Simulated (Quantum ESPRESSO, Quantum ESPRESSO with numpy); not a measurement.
# AgI: polar coupling, polarons and model mobilities

Aim: how strongly do carriers in AgI couple to the lattice, and what mobility can be expected?

Calculated with Quantum ESPRESSO 7.5; DFT PBE, scalar-relativistic, plane waves, PseudoDojo norm-conserving pseudopotentials, table sr-pbe-0.4.1-standard.

The database entry behind the starting cell differs from later determinations by our own check (about 0.3 % short), so it need not match the best structure at ambient conditions.

**1. Set-up**

The structure is cubic, space group F-43m (No. 216). Conventional cell: a = 6.473 Å, b = 6.473 Å, c = 6.473 Å, α = 90.00°, β = 90.00°, γ = 90.00°. Ag has 4 I at 2.80 Å nearest. Nearest to I lie 4 Ag at 2.80 Å. Farther neighbours and most contacts between anions are not listed.

**2. Ground state**

The self-consistent density of the unstrained cell, on which its band runs build.

scf.in

```
&control
   calculation = 'scf'
   prefix = 'x'
   outdir = './tmp'
   pseudo_dir = './pseudo'
   tprnfor = .true.
   tstress = .true.
/
&system
   ibrav = 0
   nat = 2
   ntyp = 2
   ecutwfc = 82.0
   occupations = 'fixed'
   nbnd = 15
/
&electrons
   conv_thr = 1.0d-12
   mixing_beta = 0.7
   electron_maxstep = 100
/
ATOMIC_SPECIES
 Ag    107.8682  Ag.upf
 I     126.9045  I.upf
CELL_PARAMETERS angstrom
     0.000000000    3.236500000    3.236500000
     3.236500000    0.000000000    3.236500000
     3.236500000    3.236500000    0.000000000
ATOMIC_POSITIONS crystal
 Ag     0.000000000   0.000000000   0.000000000
 I      0.750000000   0.750000000   0.750000000
K_POINTS automatic
 8 8 8 0 0 0
```

Command:

```bash
> OMP_NUM_THREADS=1 mpirun -n 4 pw.x -nk 4 -in scf.in > scf.out
```

What it wrote:

```text
Program PWSCF v.7.5

     This program is part of the open-source Quantum ESPRESSO suite
     for quantum simulation of materials; please cite
         "P. Giannozzi et al., J. Phys.:Condens. Matter 21 395502 (2009);
         "P. Giannozzi et al., J. Phys.:Condens. Matter 29 465901 (2017);
         "P. Giannozzi et al., J. Chem. Phys. 152 154105 (2020);
     in publications or presentations arising from this work. More details at

     Message from routine setup:
[...]
Total force =     0.000000     Total SCF correction =     0.000000

     Computing stress (Cartesian axis) and pressure

          total   stress  (Ry/bohr**3)                   (kbar)     P=       22.45
   0.00015261  -0.00000000  -0.00000000           22.45       -0.00       -0.00
  -0.00000000   0.00015261   0.00000000           -0.00       22.45        0.00
  -0.00000000   0.00000000   0.00015261           -0.00        0.00       22.45

     Writing all to output data dir ./tmp/x.save/ :
     XML data file, charge density, pseudopotentials, collected wavefunctions

   JOB DONE.
[key lines of the parts left out:]
!    total energy              =    -335.94953354 Ry
convergence has been achieved in  11 iterations
```

It took 14 s on 4 MPI ranks of Arm Neoverse V2, shared host; peak memory 0.1 GiB; 57 s of CPU time.

This step gave:

| Item | Value |
| --- | --- |
| free energy | -4570.8263 eV |
| energy per atom | -2285.4131 eV |
| volume per atom | 33.90 Å³ |
| pressure | 2.245 GPa |
| gap on the ground-state mesh | 1.339 eV |

At this level the gap is 1.34 eV on the k-mesh of the self-consistent run, which can miss the band edges.

**3. Curvature at the band edges**

The curvature is taken from levels at small steps around each extremum, in 13 directions and at two step lengths.

bands.in

```
&control
  verbosity = 'high'
   calculation = 'bands'
   prefix = 'x'
   outdir = './tmp'
   pseudo_dir = './pseudo'
/
&system
  nbnd = 21
   ibrav = 0
   nat = 2
   ntyp = 2
   ecutwfc = 82.0
   occupations = 'fixed'
/
&electrons
  diago_full_acc = .true.
  diago_thr_init = 1.0d-9
   conv_thr = 1.0d-12
   mixing_beta = 0.7
   electron_maxstep = 100
/
ATOMIC_SPECIES
 Ag    107.8682  Ag.upf
 I     126.9045  I.upf
CELL_PARAMETERS angstrom
     0.000000000    3.236500000    3.236500000
     3.236500000    0.000000000    3.236500000
     3.236500000    3.236500000    0.000000000
ATOMIC_POSITIONS crystal
 Ag     0.000000000   0.000000000   0.000000000
 I      0.750000000   0.750000000   0.750000000
K_POINTS crystal
 106
   0.000000000  0.000000000  0.000000000 1
   0.000000000  0.004120840  0.004120840 1
   0.004120840  0.000000000  0.004120840 1
   0.004120840  0.004120840  0.000000000 1
   0.002913874  0.002913874  0.005827748 1
  -0.002913874  0.002913874  0.000000000 1
   0.002913874  0.005827748  0.002913874 1
  -0.002913874  0.000000000  0.002913874 1
      [... 98 more points cut here ...]
```

Command:

```bash
> OMP_NUM_THREADS=1 mpirun -n 4 pw.x -nk 4 -in bands.in > bands.out
```

What it wrote:

```text
[banner, memory and clock lines left out]
Program PWSCF v.7.5

     Atomic positions and unit cell read from directory:
     ./tmp/x.save/

     Message from routine setup:
     using ibrav=0 with symmetry is DISCOURAGED, use correct ibrav instead

     G-vector sticks info

     bravais-lattice index     =            0
     lattice parameter (alat)  =       8.6495  a.u.
     unit-cell volume          =     457.5657 (a.u.)^3
     number of atoms/cell      =            2
     number of atomic types    =            2
     number of electrons       =        26.00
[...]
11.5340  14.8445  15.9355  15.9397  16.9848

          k =-0.0000 0.0058 0.0000 (  5769 PWs)   bands (ev):

[...]
11.5340  14.8445  15.9355  15.9397  16.9848

          k = 0.0000-0.0000 0.0058 (  5769 PWs)   bands (ev):

[...]
11.5340  14.8445  15.9355  15.9397  16.9848

     [... levels at further points cut ...]
          k = 0.0126-0.0126-0.0126 (  5769 PWs)   bands (ev):

   -84.8491 -48.3596 -48.3596 -48.3596  -7.0981   1.5011   1.5022   1.5022
     2.6723   2.6723   5.7546   5.7734   5.7734   7.1350  11.5265  11.5376
    11.5376  14.8620  15.9121  15.9121  16.9681

     XML data file, pseudopotentials, collected wavefunctions
```

Wall time 24 s (4 MPI ranks); peak memory 0.08 GiB.

This step gave:

```
gap                             : 1.339 eV
least direct gap at the extrema : 1.339 eV
```

Principal masses from central differences at 0.008 and 0.03 1/Å; none where several bands meet, where no mass tensor could be fitted or where the gap at the point is too small for a parabola; 0.04 and 0.08 1/Å away from Γ, extrapolated to zero step, since the plane-wave count jumps with k. Band extrema:

| band | point | k1 | k2 | k3 | valleys in the zone | degeneracy | E - E_VBM (eV) | direct gap there (eV) | m1 (m_e) | m2 (m_e) | m3 (m_e) | DOS mass of one valley (m_e) | conductivity mass (m_e) | non-parabolicity (1/eV) |
| --- | --- | --- | --- | --- | --- | --- | --- | --- | --- | --- | --- | --- | --- | --- |
| conduction | Γ | 0 | 0 | 0 | 1 | 1 | 1.339 | 1.339 | 0.167 | 0.167 | 0.167 | 0.167 | 0.167 | - |
| valence | Γ | 0 | 0 | 0 | 1 | 3 | 0 | 1.339 | - | - | - | - | - | - |

The refined gap is 1.339 eV, within a few meV of the value on the ground-state mesh. The valence top is threefold here, which spin–orbit coupling would split.

**4. Deformation potentials**

Levels of different cells share no zero. Differences between bands need none; single edges are taken against the potential at the nuclei and a deep semicore band.

This step: DFT PBE, scalar-relativistic, plane waves, PseudoDojo norm-conserving pseudopotentials, table sr-pbe-0.4.1-standard (Quantum ESPRESSO with numpy post-processing).

Numbers from this step:

| Quantity | Value |
| --- | --- |
| bulk modulus | 38 GPa |
| conduction volume potential | -4.117 eV, from the deepest semicore band |
| valence volume potential | -4.135 eV, from the deepest semicore band |
| C11 | 40.7 GPa |
| C12 | 36.6 GPa |
| C44 | 6.8 GPa |
| shear deformation potential b | -0.607 eV (Bir-Pikus, valence band at Γ) |
| shear deformation potential d | -0.428 eV (Bir-Pikus, valence band at Γ) |
| effective acoustic potentials | 4.12, 4.46 eV, electrons and holes, as the scattering model takes them: the volume part, with a shear part where a uniaxial potential or b and d were obtained; below cubic symmetry the r.m.s. over the strain directions that were run, each counted once |
| volume deformation potential of the gap | 0.018 eV, dE_gap/dlnV |
| pressure coefficient of the gap | -0.5 meV/GPa |

Central differences at +-0.01; hydro per unit volume strain; trig: xy = yz = xz; mean over a degenerate set; potential at the nuclei: smooth potential under a Gaussian of 0.2 Å, mean over atoms; neither reference gives absolute potentials. Deformation, by row:

| strain | band | point | kx (Å⁻¹) | ky (Å⁻¹) | kz (Å⁻¹) | dE/d(strain), from the electrostatic potential at the nuclei (eV) | the same from the deepest semicore band (eV) | lowest branch less the mean (eV) | highest branch less the mean (eV) |
| --- | --- | --- | --- | --- | --- | --- | --- | --- | --- |
| hydro | conduction | Γ | 0 | 0 | 0 | -3.796 | -4.117 | - | - |
| hydro | valence | Γ | 0 | 0 | 0 | -3.814 | -4.135 | 0 | 0 |
| zz | conduction | Γ | 0 | 0 | 0 | -3.792 | -4.115 | - | - |
| zz | valence | Γ | 0 | 0 | 0 | -3.809 | -4.132 | -1.215 | 0.607 |
| trig | conduction | Γ | 0 | 0 | 0 | -0.021 | -0.017 | - | - |
| trig | valence | Γ | 0 | 0 | 0 | 0.013 | 0.017 | -1.482 | 0.741 |

One per cent more volume, by uniform scaling, moves the gap of 1.34 eV by +0 meV.

**5. Linear response at Γ**

The response to fields and displacements at Γ gives ε∞, the Born charges and the optical modes.

This step: DFT PBE, scalar-relativistic, plane waves, PseudoDojo norm-conserving pseudopotentials, table sr-pbe-0.4.1-standard (Quantum ESPRESSO 7.5).

ph.in

```
phonons
&inputph
   prefix = 'x'
   outdir = './tmp'
   fildyn = 'g.dyn'
   tr2_ph = 1.0d-16
   epsil = .true.
/
0.000000000 0.000000000 0.000000000
```

scf.in is that of step 2.

Command:

```bash
> OMP_NUM_THREADS=1 mpirun -n 4 ph.x -nk 4 -in ph.in > ph.out
```

What it wrote:

```text
[banner, memory and clock lines left out]
Program PHONON v.7.5

     ./tmp/x.save/

     IMPORTANT: XC functional enforced from input :
     Exchange-correlation= PBE
                           (   1   4   3   4   0   0   0)
     Any further DFT definition will be discarded
     Please, verify this is what you really want

     G-vector sticks info

     Reading collected, re-writing distributed wavefunctions in ./tmp/

     Number and degeneracy of irreps per q-point
       N         xq(1)         xq(2)         xq(3)   N irreps
[...]
freq (    1) =       0.089379 [THz] =       2.981378 [cm-1]
     freq (    2) =       0.089379 [THz] =       2.981378 [cm-1]
     freq (    3) =       0.089379 [THz] =       2.981378 [cm-1]
     freq (    4) =       3.320350 [THz] =     110.754939 [cm-1]
     freq (    5) =       3.320350 [THz] =     110.754939 [cm-1]
     freq (    6) =       3.320350 [THz] =     110.754939 [cm-1]
 **************************************************************************

     Mode symmetry, T_d (-43m)  point group:

     freq (   1-   3) =          3.0  [cm-1]   --> T_2  G_15 P_4   I+R
     freq (   4-   6) =        110.8  [cm-1]   --> T_2  G_15 P_4   I+R
```

Wall time 6.2 min (4 MPI ranks); peak memory 0.27 GiB.

This step gave:

- Γ frequencies: 2.98, 2.98, 2.98, 110.8, 110.8, 110.8 cm⁻¹ (negative: imaginary), no sum rule, no LO-TO term
- Γ symmetry: T_2 G_15 P_4 I+R, T_2 G_15 P_4 I+R, T_2 G_15 P_4 I+R, T_2 G_15 P_4 I+R, T_2 G_15 P_4 I+R, T_2 G_15 P_4 I+R

ε∞:

```
5.47 0.00 0.00
0.00 5.47 0.00
0.00 0.00 5.47
```

Born charge (rows field, columns displacement), before the sum rule (e), principal values of the symmetric part by kind of site:

| atom | atoms with these values | low | middle | high | mean |
| --- | --- | --- | --- | --- | --- |
| Ag1 | 1 | 1.23 | 1.23 | 1.23 | 1.23 |
| I2 | 1 | -1.24 | -1.24 | -1.24 | -1.24 |

In full for Ag1:

```
1.23 0.00 0.00
0.00 1.23 0.00
0.00 0.00 1.23
```

Normalised displacements of the dynamical-matrix file; no sum rule. Modes at Γ, with each element's share of the kinetic energy:

| mode | frequency (cm⁻¹) | symmetry | Ag % | I % |
| --- | --- | --- | --- | --- |
| 1 | 3.0 | T_2 G_15 P_4 I+R | 46 | 54 |
| 2 | 3.0 | T_2 G_15 P_4 I+R | 46 | 54 |
| 3 | 3.0 | T_2 G_15 P_4 I+R | 46 | 54 |
| 4 | 110.8 | T_2 G_15 P_4 I+R | 54 | 46 |
| 5 | 110.8 | T_2 G_15 P_4 I+R | 54 | 46 |
| 6 | 110.8 | T_2 G_15 P_4 I+R | 54 | 46 |

Displacements in mode 6 (110.8 cm⁻¹), the largest set to 1:
```
Ag1 -0.07  1.00  0.00
I2   0.06 -0.85  0.00
```

The ε∞ is isotropic, 5.47. Mean Born charge (rows field, columns displacement), before the sum rule: Ag1 1.23, I2 -1.24 e.

**6. dynmat.x**

The dynamical matrix is diagonalised with the sum rule, and the modes' dipoles give the ionic part of the static constant.

dynmat.in

```
&input
   fildyn = 'g.dyn'
   asr = 'simple'
   fileig = 'dynmat.eig'
   lperm = .true.
/
```

Command:

```bash
> dynmat.x -in dynmat.in > dynmat.out
```

What it wrote:

```text
[banner, memory and clock lines left out]
Program DYNMAT v.7.5

     Reading Dynamical Matrix from file g.dyn
     ...Force constants read
     ...epsilon and Z* read
     A direction for q was not specified:TO-LO splitting will be absent

     Polarizability (A^3 units)
     multiply by 0.401341 for Clausius-Mossotti correction
        24.145414    0.000000   -0.000000
        -0.000000   24.145414   -0.000000
        -0.000000   -0.000000   24.145414

     IR activities are in (D/A)^2/amu units

# mode   [cm-1]    [THz]      IR
    1     -0.00   -0.0000    0.0000
    2     -0.00   -0.0000    0.0000
    3     -0.00   -0.0000    0.0000
    4    110.71    3.3190    0.6000
    5    110.71    3.3190    0.6000
    6    110.71    3.3190    0.6000

Electronic dielectric permittivity tensor (relative, adimensional)
[...]
... with zone-center polar mode contributions
[...]
0.000000    7.014910    0.000000
         0.000000    0.000000    7.014910
```

Run time: 0.48 s. Hardware: 1 thread; peak memory 0.27 GiB.

Numbers from this step:

```yaml
frequencies: 0, 0, 0, 110.7, 110.7, 110.7 cm⁻¹
```

Unit eigenvectors of the mass-weighted matrix after the sum rule; no LO-TO term. The modes at Γ (shares of kinetic energy by element, %):

| mode | frequency (cm⁻¹) | symmetry | Ag % | I % |
| --- | --- | --- | --- | --- |
| 1 | 0.0 | T_2 G_15 P_4 I+R | 46 | 54 |
| 2 | 0.0 | T_2 G_15 P_4 I+R | 46 | 54 |
| 3 | 0.0 | T_2 G_15 P_4 I+R | 46 | 54 |
| 4 | 110.7 | T_2 G_15 P_4 I+R | 54 | 46 |
| 5 | 110.7 | T_2 G_15 P_4 I+R | 54 | 46 |
| 6 | 110.7 | T_2 G_15 P_4 I+R | 54 | 46 |

Each mode apart, no LO-TO term. Infrared lines, with heights relative to the strongest:

| position (cm⁻¹) | lines merged | label | IR intensity, relative |
| --- | --- | --- | --- |
| 111 | 3 | T_2 G_15 P_4 I+R | 100 |

ε₀ (ions relaxed, fixed cell):

```
7.01 0.00 0.00
0.00 7.01 0.00
0.00 0.00 7.01
```

The highest mode in this list at Γ, 110.7 cm⁻¹, has its largest share on Ag (54 % of the kinetic energy). The strongest infrared line lies at 111 cm⁻¹ (T_2 G_15 P_4 I+R).

**7. Zone-centre modes with the field of longitudinal waves**

dynmat.in

```
&input
   fildyn = 'g.dyn'
   asr = 'simple'
   fileig = 'dynmat.eig'
   q(1) = 1.0
   q(2) = 0.0
   q(3) = 0.0
/
```

Command:

```bash
> dynmat.x -in dynmat.in > dynmat.out
```

What it wrote:

```text
[banner, memory and clock lines left out]
Program DYNMAT v.7.5

     Reading Dynamical Matrix from file g.dyn
     ...Force constants read
     ...epsilon and Z* read

     Polarizability (A^3 units)
     multiply by 0.401341 for Clausius-Mossotti correction
        24.145414    0.000000   -0.000000
        -0.000000   24.145414   -0.000000
        -0.000000   -0.000000   24.145414

     IR activities are in (D/A)^2/amu units

# mode   [cm-1]    [THz]      IR
    1     -0.00   -0.0000    0.0000
    2     -0.00   -0.0000    0.0000
    3     -0.00   -0.0000    0.0000
    4    110.71    3.3190    0.6000
    5    110.71    3.3190    0.6000
    6    125.31    3.7568    0.6000
```

Run time: 0.47 s. Hardware: 1 thread; peak memory 0.27 GiB.

Numbers from this step:

* frequencies: 0, 0, 0, 110.7, 110.7, 125.3 cm⁻¹

(Continued in part 2 of 2.)

[Launcher and loader lines and one remark on files are left out of these logs.]

[Logs are printed without paths, hosts, clocks, repeated set-up lines and the standing remarks that a program may print on its own settings, such as how far it seeks lower states.]

[Hosts, paths, dates, database ids (printed as entryN), source tags and the programs' standing remarks are cut or masked in the printed files.]
